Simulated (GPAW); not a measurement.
**Core-hole calculation of the Li K edge in LiMoO2 (R-3m)**

How does the Li K edge of LiMoO2 (R-3m) move when the bonds are compressed or stretched?

Program: GPAW 26.7.0. Level of theory: X-ray absorption from dipole matrix elements to empty bands, plane-wave PAW LDA. Results are calculated unless marked as measured.

## 1. The starting structure

The structure is trigonal, space group R-3m (No. 166). The conventional cell has a = 2.769 Å, b = 2.769 Å, c = 16.050 Å, α = 90.00°, β = 90.00°, γ = 120.00°. Mo has 6 O at 2.12 Å nearest. O has 3 Li at 2.05 Å and 3 Mo at 2.12 Å nearest. Li has 6 O at 2.05 Å nearest. Farther neighbours and most contacts between anions are not listed.

## 2. Ground state of the crystal

The ground state comes first: it tells whether the system has a gap, which decides how the excited electron is treated.

File scf.py:

```python
import numpy as np
from ase import Atoms
from ase.parallel import parprint, paropen
from gpaw import GPAW, PW, FermiDirac, Mixer, MixerDif, setup_paths
from gpaw.test import gen
setup_paths.insert(0, '.')
gen('Li', name='nch1s', xcname='LDA', corehole=(1, 0, 0), write_xml=True)
from gpaw.mpi import world
world.barrier()

atoms = Atoms('MoO2Li',
    cell=[[1.38463508, 0.79941944, 5.34983415],
     [-1.38463508, 0.79941944, 5.34983415],
     [0, -1.59883887, 5.34983415]],
    scaled_positions=[[0, 0, 0],
     [0.75360679, 0.75360679, 0.75360679],
     [0.24639321, 0.24639321, 0.24639321],
     [0.5, 0.5, 0.5]],
    pbc=True)
atoms.calc = calc = GPAW(legacy_gpaw=True, mode=PW(500, force_complex_dtype=True), xc='LDA', setups={3: 'nch1s'},
    kpts={'size': (10, 10, 10), 'gamma': True}, occupations=FermiDirac(0.05),
    charge=0, mixer=Mixer(0.1, 5, 50), maxiter=150,
    convergence={'density': 0.0001, 'eigenstates': 1e-6}, txt='scf.txt')
energy = atoms.get_potential_energy() + calc.get_reference_energy()
ef = calc.get_fermi_level()
out = dict(energy=energy, fermi=ef, forces=atoms.get_forces().tolist())
parprint(f'all-electron energy {energy:.4f} eV, Fermi level {ef:.4f} eV')
ev = np.array([[calc.get_eigenvalues(k, s) for k in range(len(calc.get_ibz_k_points()))] for s in range(calc.get_number_of_spins())])
out['homo'], out['lumo'], out['counts'] = ev[ev < ef].max(), ev[ev > ef].min(), sorted(set((ev < ef).sum((0, 2)).tolist()))
out['filled'] = (ev[:, 0] < ef).sum(1).tolist()
import json
with paropen('out.json', 'w') as f:
    json.dump(out, f)
```

Launch:

```
$ OMP_NUM_THREADS=1 mpirun -n 4 gpaw python scf.py
```

Numbers of over 12 decimals in the logs are rounded to 6 here.

What it wrote:

```text
Input parameters:
  convergence: {density: 0.0001,
                eigenstates: 1e-06}
  kpts: {gamma: True,
         size: (10, 10, 10)}
  maxiter: 150
  mixer: {backend: pulay,
          beta: 0.1,
          method: separate,
          nmaxold: 5,
          weight: 50}
  mode: {ecut: 500.0,
         force_complex_dtype: True,
         name: pw}
  occupations: {fixmagmom: False,
                name: fermi-dirac,
                width: 0.05}
  setups: {3: nch1s}

Initialize ...

[... PAW data sets ...]

Reference energy: -114275.237979  # eV

Spin-paired calculation

[... convergence settings ...]
Symmetries present (total): 4
  [... symmetry matrices ...]

1000 k-points: 10 x 10 x 10 Monkhorst-Pack grid + [1/20,1/20,1/20]
282 k-points in the irreducible part of the Brillouin zone
       k-points in crystal coordinates                weights
   0:     0.00000000    0.00000000    0.00000000          1/1000
   1:     0.00000000    0.00000000    0.10000000          2/1000
   2:     0.00000000    0.00000000    0.20000000          2/1000
   3:     0.00000000    0.00000000    0.30000000          2/1000
   4:     0.00000000    0.00000000    0.40000000          2/1000
   5:     0.00000000    0.00000000    0.50000000          1/1000
   6:     0.10000000   -0.10000000    0.00000000          2/1000
   7:     0.10000000   -0.10000000    0.10000000          4/1000
   8:     0.10000000   -0.10000000    0.20000000          4/1000
   9:     0.10000000   -0.10000000    0.30000000          4/1000
          ...
 281:     0.50000000    0.50000000    0.50000000          1/1000

Wave functions: Plane wave expansion
  Cutoff energy: 500.000 eV
  Number of coefficients (min, max): 872, 913
  Pulay-stress correction: 0.000000 eV/Ang^3 (de/decut=0.000000)
  Using FFTW library
  Wavefunction extrapolation:
    Improved wavefunction reuse through dual PAW basis

Occupation numbers: Fermi-Dirac:
  width: 0.0500  # eV

Eigensolver
   Davidson(niter=2)

Densities:
  Coarse grid: 30*30*30 grid
  Fine grid: 60*60*60 grid
  Total Charge: 0.000000

Density mixing:
  Method: separate
  Backend: pulay
  Linear mixing parameter: 0.1
  old densities: 5
  Width of damping distribution: 1.1
  Damping of long wavelength oscillations: 50

[... Hamiltonian set-up ...]
Number of atoms: 4
Number of atomic orbitals: 25
Number of bands in calculation: 21
Number of valence electrons: 27
Bands to converge: occupied

... initialized

Initializing position-dependent things.

Density initialized from atomic densities
Creating initial wave functions:
  21 bands from LCAO basis set

       O

       Li

       O

       Mo

Atomic positions and initial magnetic moments

Positions:
   0 Mo     0.000000    0.000000    0.000000    ( 0.0000,  0.0000,  0.0000)
   1 O     -0.000000    0.000000   12.095014    ( 0.0000,  0.0000,  0.0000)
   2 O      0.000000    0.000000    3.954488    ( 0.0000,  0.0000,  0.0000)
   3 Li     0.000000    0.000000    8.024751    ( 0.0000,  0.0000,  0.0000)

Unit cell:
           periodic     x           y           z      points  spacing
  1. axis:    yes    1.384635    0.799419    5.349834    30     0.0791
  2. axis:    yes   -1.384635    0.799419    5.349834    30     0.0791
  3. axis:    yes    0.000000   -1.598839    5.349834    30     0.0791

  Lengths:   5.583638   5.583638   5.583638
  Angles:   28.716119  28.716119  28.716119

Effective grid spacing dv^(1/3) = 0.1096

iter:   1   -38.740126
iter:   2   -35.810199   -0.87  -1.02
iter:   3   -33.832394   -0.47  -1.15
iter:   4   -33.929239   -2.01  -1.48
iter:   5   -33.719801   -1.46  -1.44
iter:   6   -33.705357   -3.09  -2.14
iter:   7   -33.688261   -2.58  -2.27
iter:   8   -33.686039   -4.04  -2.76
iter:   9   -33.686059c  -5.41  -3.18
iter:  10   -33.686017c  -5.40  -3.41
iter:  11   -33.686018c  -6.60c -4.09c

Converged after 11 iterations.

Dipole moment: (-0.000000, 0.000000, -0.000000) |e|*Ang

Energy contributions relative to reference atoms: (reference = -114275.237979)

Kinetic:         +1.778152
Potential:       -6.718345
External:        +0.000000
XC:             -28.405622
Entropy (-ST):   -0.011183
Local:           -0.334611
SIC:             +0.000000
--------------------------
Free energy:    -33.691609
Extrapolated:   -33.686018

Showing only first 2 kpts
 Kpt  Band  Eigenvalues  Occupancy
  0    11      6.64680    2.00000
  0    12      7.70956    2.00000
  0    13      8.99743    1.99999
  0    14      8.99778    1.99999

  1    11      6.42051    2.00000
  1    12      7.83600    2.00000
  1    13      8.89462    2.00000
  1    14      9.27753    1.99855

Fermi level: 9.63884

No gap
No difference between direct/indirect transitions

Forces in eV/Ang:
  0 Mo    0.00000    0.00000    0.00000
  1 O     0.00000    0.00002   -0.66201
  2 O     0.00000   -0.00002    0.66201
  3 Li    0.00000    0.00000    0.00000
Scalar-relativistic atomic LDA calculation for Li (Lithium, Z=3)
Core hole in 1s state (1s occupation: 2.0)
300 radial gridpoints.
|------------------------------------------------|
|------------------------------------------------|
[... the atom generator's iteration count ...]

Energy contributions:
-------------------------
Kinetic:       +7.239206
XC:            -1.652020
Potential:    -12.922674
-------------------------
Total:         -7.335488

state      eigenvalue         ekin         rmax
-----------------------------------------------
1s^2.0 :    -1.878344     3.502985        0.365
2s^1.0 :    -0.105610     0.233235        3.124
2p^0.0 :    -0.041382     0.137004        3.898
-----------------------------------------------
(units: Bohr and Hartree)

Generating PAW setup
Kinetic energy of the core from tauc = 7.006868
Cutoffs:
rc(s)=2.000
rc(p)=2.000
rc(d)=2.000
rc(vbar)=1.800
rc(comp)=2.000
rc(nct)=2.000

Kinetic energy of the core states: 7.005971
Charge: 0.0
Core electrons: 2.0
Valence electrons: 1.0
Pseudo-core charge: 0.168869
Shape function alpha=2.500
Pseudo-electron charge 1.164086
state    eigenvalue         norm
--------------------------------
2s(1) :    -0.105610     0.995217
*s    :     0.894390
2p(0) :    -0.041382     0.995581
*p    :     0.958618
*d    :     0.000000
--------------------------------

Diagonalizing with gridspacing h=0.050

state   all-electron     PAW
-------------------------------
2s:      -0.105610    -0.105589
2p:      -0.041382    -0.041286
*d:                    0.026692
*f:                    0.061621
-------------------------------
all-electron energy -114308.9240 eV, Fermi level 9.6388 eV
```

Run time: 75 s. Hardware: 4 MPI ranks of Arm Neoverse V1, shared host; peak memory 0.25 GiB.

The mesh shows no gap, so the system is treated as a metal and the core electron is put at the Fermi level (neutral cell).

## 3. Supercell without a hole, the energy reference

The photon energy needs a difference of total energies, so the cell and mesh of the coming hole run are first run without a hole.

scf.py, as its differences from that of step 2:

```diff
@@ -10,13 +10,25 @@
 
-atoms = Atoms('MoO2Li',
-    cell=[[1.38463508, 0.79941944, 5.34983415],
-     [-1.38463508, 0.79941944, 5.34983415],
-     [0, -1.59883887, 5.34983415]],
+atoms = Atoms('Mo4O8Li4',
+    cell=[[5.53854032, 0, 0],
+     [2.76927016, -4.79651661, 0],
+     [2.76927016, 1.59883887, -5.34983415]],
     scaled_positions=[[0, 0, 0],
-     [0.75360679, 0.75360679, 0.75360679],
-     [0.24639321, 0.24639321, 0.24639321],
-     [0.5, 0.5, 0.5]],
+     [0, 0.5, 0],
+     [0.5, 0, 0],
+     [0.5, 0.5, 0],
+     [0.50721358, 0.24639321, 0.73917963],
+     [0.50721358, 0.74639321, 0.73917963],
+     [0.00721358, 0.24639321, 0.73917963],
+     [0.00721358, 0.74639321, 0.73917963],
+     [0.49278642, 0.75360679, 0.26082037],
+     [0.49278642, 0.25360679, 0.26082037],
+     [0.99278642, 0.75360679, 0.26082037],
+     [0.99278642, 0.25360679, 0.26082037],
+     [0, 0.5, 0.5],
+     [0, 0, 0.5],
+     [0.5, 0.5, 0.5],
+     [0.5, 0, 0.5]],
     pbc=True)
-atoms.calc = calc = GPAW(legacy_gpaw=True, mode=PW(500, force_complex_dtype=True), xc='LDA', setups={3: 'nch1s'},
-    kpts={'size': (10, 10, 10), 'gamma': True}, occupations=FermiDirac(0.05),
+atoms.calc = calc = GPAW(legacy_gpaw=True, mode=PW(500, force_complex_dtype=True), xc='LDA', setups={12: 'nch1s'},
+    kpts={'size': (5, 5, 5), 'gamma': True}, occupations=FermiDirac(0.1),
     charge=0, mixer=Mixer(0.1, 5, 50), maxiter=150,
```

What it wrote:

```text
Input parameters:
  convergence: {density: 0.0001,
                eigenstates: 1e-06}
  kpts: {gamma: True,
         size: (5, 5, 5)}
  maxiter: 150
  mixer: {backend: pulay,
          beta: 0.1,
          method: separate,
          nmaxold: 5,
          weight: 50}
  mode: {ecut: 500.0,
         force_complex_dtype: True,
         name: pw}
  occupations: {fixmagmom: False,
                name: fermi-dirac,
[...]
<dir> UserWarning: Initial realspace grid (30,30,35) inconsistent with symmetries.
  warnings.warn(
<dir> UserWarning: Using symmetrized grid: (35,35,35).

  warnings.warn('Using symmetrized grid: ({},{},{}).\n'.format(*N_c))
<dir> UserWarning: Initial realspace grid (30,30,35) inconsistent with symmetries.
  warnings.warn(
<dir> UserWarning: Using symmetrized grid: (35,35,35).

  warnings.warn('Using symmetrized grid: ({},{},{}).\n'.format(*N_c))
all-electron energy -457235.4605 eV, Fermi level 9.6124 eV
[key lines of the parts left out:]
Converged after 18 iterations.
Dipole moment: (-0.000000, -0.000000, 0.000000) |e|*Ang
Free energy:   -134.578330
Fermi level: 9.61238
```

Run time: 2.3 min. Hardware: 4 MPI ranks; peak memory 0.37 GiB; 9 min of CPU time.

Reference energy: -457235.460 eV with the cores included.

(Continued in part 2 of 4.)

[Banner, clock and machine lines of the logs are left out without a mark of their own.]

[Logs are printed without paths, hosts, clocks, repeated set-up lines and the standing remarks that a program may print on its own settings, such as how far it seeks lower states.]

[Hosts, paths, dates, database ids (printed as entryN), source tags and the programs' standing remarks are cut or masked in the printed files.]

[Lists of maxima count a maximum above −3 eV only where it reaches 4 % of the highest in the window and stands out from its surroundings by 2 % of it (1.5 % where it reaches 55 %); shoulders and weaker maxima are passed over, and of the rest the first, up to two pre-edge ones and the few strongest are named.]
